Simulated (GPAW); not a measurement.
Consider Li2HN (R3m).

```
N Li H
1.0
     1.80155    1.04013    3.03234
    -1.80155    1.04013    3.03234
     0.00000   -2.08025    3.03234
N Li H
1 2 1
Direct
  0.02497 0.02497 0.02497
  0.25275 0.25275 0.25275
  0.71779 0.71779 0.71779
  0.91148 0.91148 0.91148
```

Absorber: atom 1, with 1 H at 1.03 Å, 1 Li at 2.07 Å, 3 Li at 2.09 Å and 3 Li at 2.29 Å (distorted cubic, site symmetry 3m). Method: GPAW, LDA, full core hole (charged cell), 32-atom cell with 7.2 Å between holes, 3×3×3 k points, dipole transitions, Gaussian full width 0.9 eV up to 4 eV, rising linearly to 3.5 eV at 25 eV.

**Question.** What does the N K edge look like?

Main maxima up to 24 eV above the zero (height): 0.7 eV (1.88), 2.5 eV (1.38), 4.6 eV (2.19), 6.7 eV (1.71) and 14.9 eV (1.22). A K edge sees empty p states on the absorber. The total-energy difference plus the lowest empty eigenvalue puts the zero at 401.47 eV. One term is added: -7.76 eV, since the hole is spin-paired here and a spin-polarised one costs that much less in the free atom (computed apart). The photon energy is then 393.71 eV. The functional and the charged cell's background leave an error in such absolute values: in the free atom LDA prices this hole 3.5 eV below PBE (computed apart), and PBE is itself good to a few eV.

The N K spectrum (energy from the lowest empty level; intensity scaled to a mean of 1 over the first 20 eV; polarised curves are means over the symmetry-equivalent atoms):

```tsv
E (eV)	isotropic	ε ⊥ c	ε ∥ c
-2.0	0.00	0.00	0.00
-1.4	0.00	0.00	0.00
-0.8	0.01	0.00	0.02
-0.2	0.18	0.01	0.52
0.4	1.36	0.05	3.99
1.0	1.61	0.08	4.68
1.6	0.73	0.30	1.58
2.2	1.23	0.95	1.80
2.8	1.29	1.03	1.79
3.4	0.76	0.67	0.93
4.0	1.31	1.49	0.96
4.6	2.19	2.39	1.79
5.2	1.53	1.62	1.36
5.8	1.19	1.33	0.89
6.4	1.59	2.04	0.70
7.0	1.64	2.10	0.73
7.6	1.31	1.55	0.82
8.2	1.01	1.13	0.77
8.8	0.72	0.77	0.60
9.4	0.54	0.56	0.49
10.0	0.41	0.38	0.47
10.6	0.33	0.26	0.47
11.2	0.36	0.28	0.54
11.8	0.51	0.42	0.69
12.4	0.68	0.55	0.93
13.0	0.84	0.63	1.24
13.6	1.00	0.70	1.59
14.2	1.15	0.78	1.89
14.8	1.22	0.82	2.03
15.4	1.19	0.81	1.94
16.0	1.08	0.79	1.65
16.6	0.96	0.80	1.28
17.2	0.85	0.82	0.92
17.8	0.75	0.80	0.65
18.4	0.66	0.73	0.51
19.0	0.58	0.63	0.50
19.6	0.55	0.55	0.55
20.2	0.54	0.51	0.61
20.8	0.54	0.50	0.62
21.4	0.52	0.48	0.59
22.0	0.50	0.47	0.55
22.6	0.48	0.46	0.51
23.2	0.47	0.46	0.48
23.8	0.46	0.47	0.46
24.4	0.46	0.47	0.44
25.0	0.46	0.48	0.42
25.6	0.46	0.49	0.39
26.2	0.45	0.50	0.37
26.8	0.45	0.49	0.36
27.4	0.44	0.48	0.36
28.0	0.44	0.48	0.37
28.6	0.44	0.47	0.38
29.2	0.45	0.47	0.40
29.8	0.46	0.48	0.41
30.4	0.47	0.50	0.42
31.0	0.49	0.53	0.41
31.6	0.51	0.56	0.42
```

The mesh is coarse (0.41 Å⁻¹ between points), so small maxima may be mesh ripples. The structure is a computed Materials Project entry and may be a hypothetical form.

Wall times of the underlying runs (GPAW, LDA, Li2HN, cutoff 500 eV), all on 4 MPI ranks of Arm Neoverse V2, shared host:

| run | atoms | k-mesh | spectrum's k-mesh | empty bands | core hole | wall time |
| --- | --- | --- | --- | --- | --- | --- |
| SCF | 4 | 8×8×8 | – | – | – | 5.4 s |
| core-level spectrum | 32 | 3×3×3 | 3×3×3 | 165 | FCH | 2.3 min |

[Banner, clock and machine lines of the logs are left out without a mark of their own.]

[Logs are printed without paths, hosts, clocks, repeated set-up lines and the standing remarks that a program may print on its own settings, such as how far it seeks lower states.]

[Hosts, paths, dates, database ids (printed as entryN), source tags and the programs' standing remarks are cut or masked in the printed files.]

[Lists of maxima count a maximum above −3 eV only where it reaches 4 % of the highest in the window and stands out from its surroundings by 2 % of it (1.5 % where it reaches 55 %); shoulders and weaker maxima are passed over, and of the rest the first, up to two pre-edge ones and the few strongest are named.]
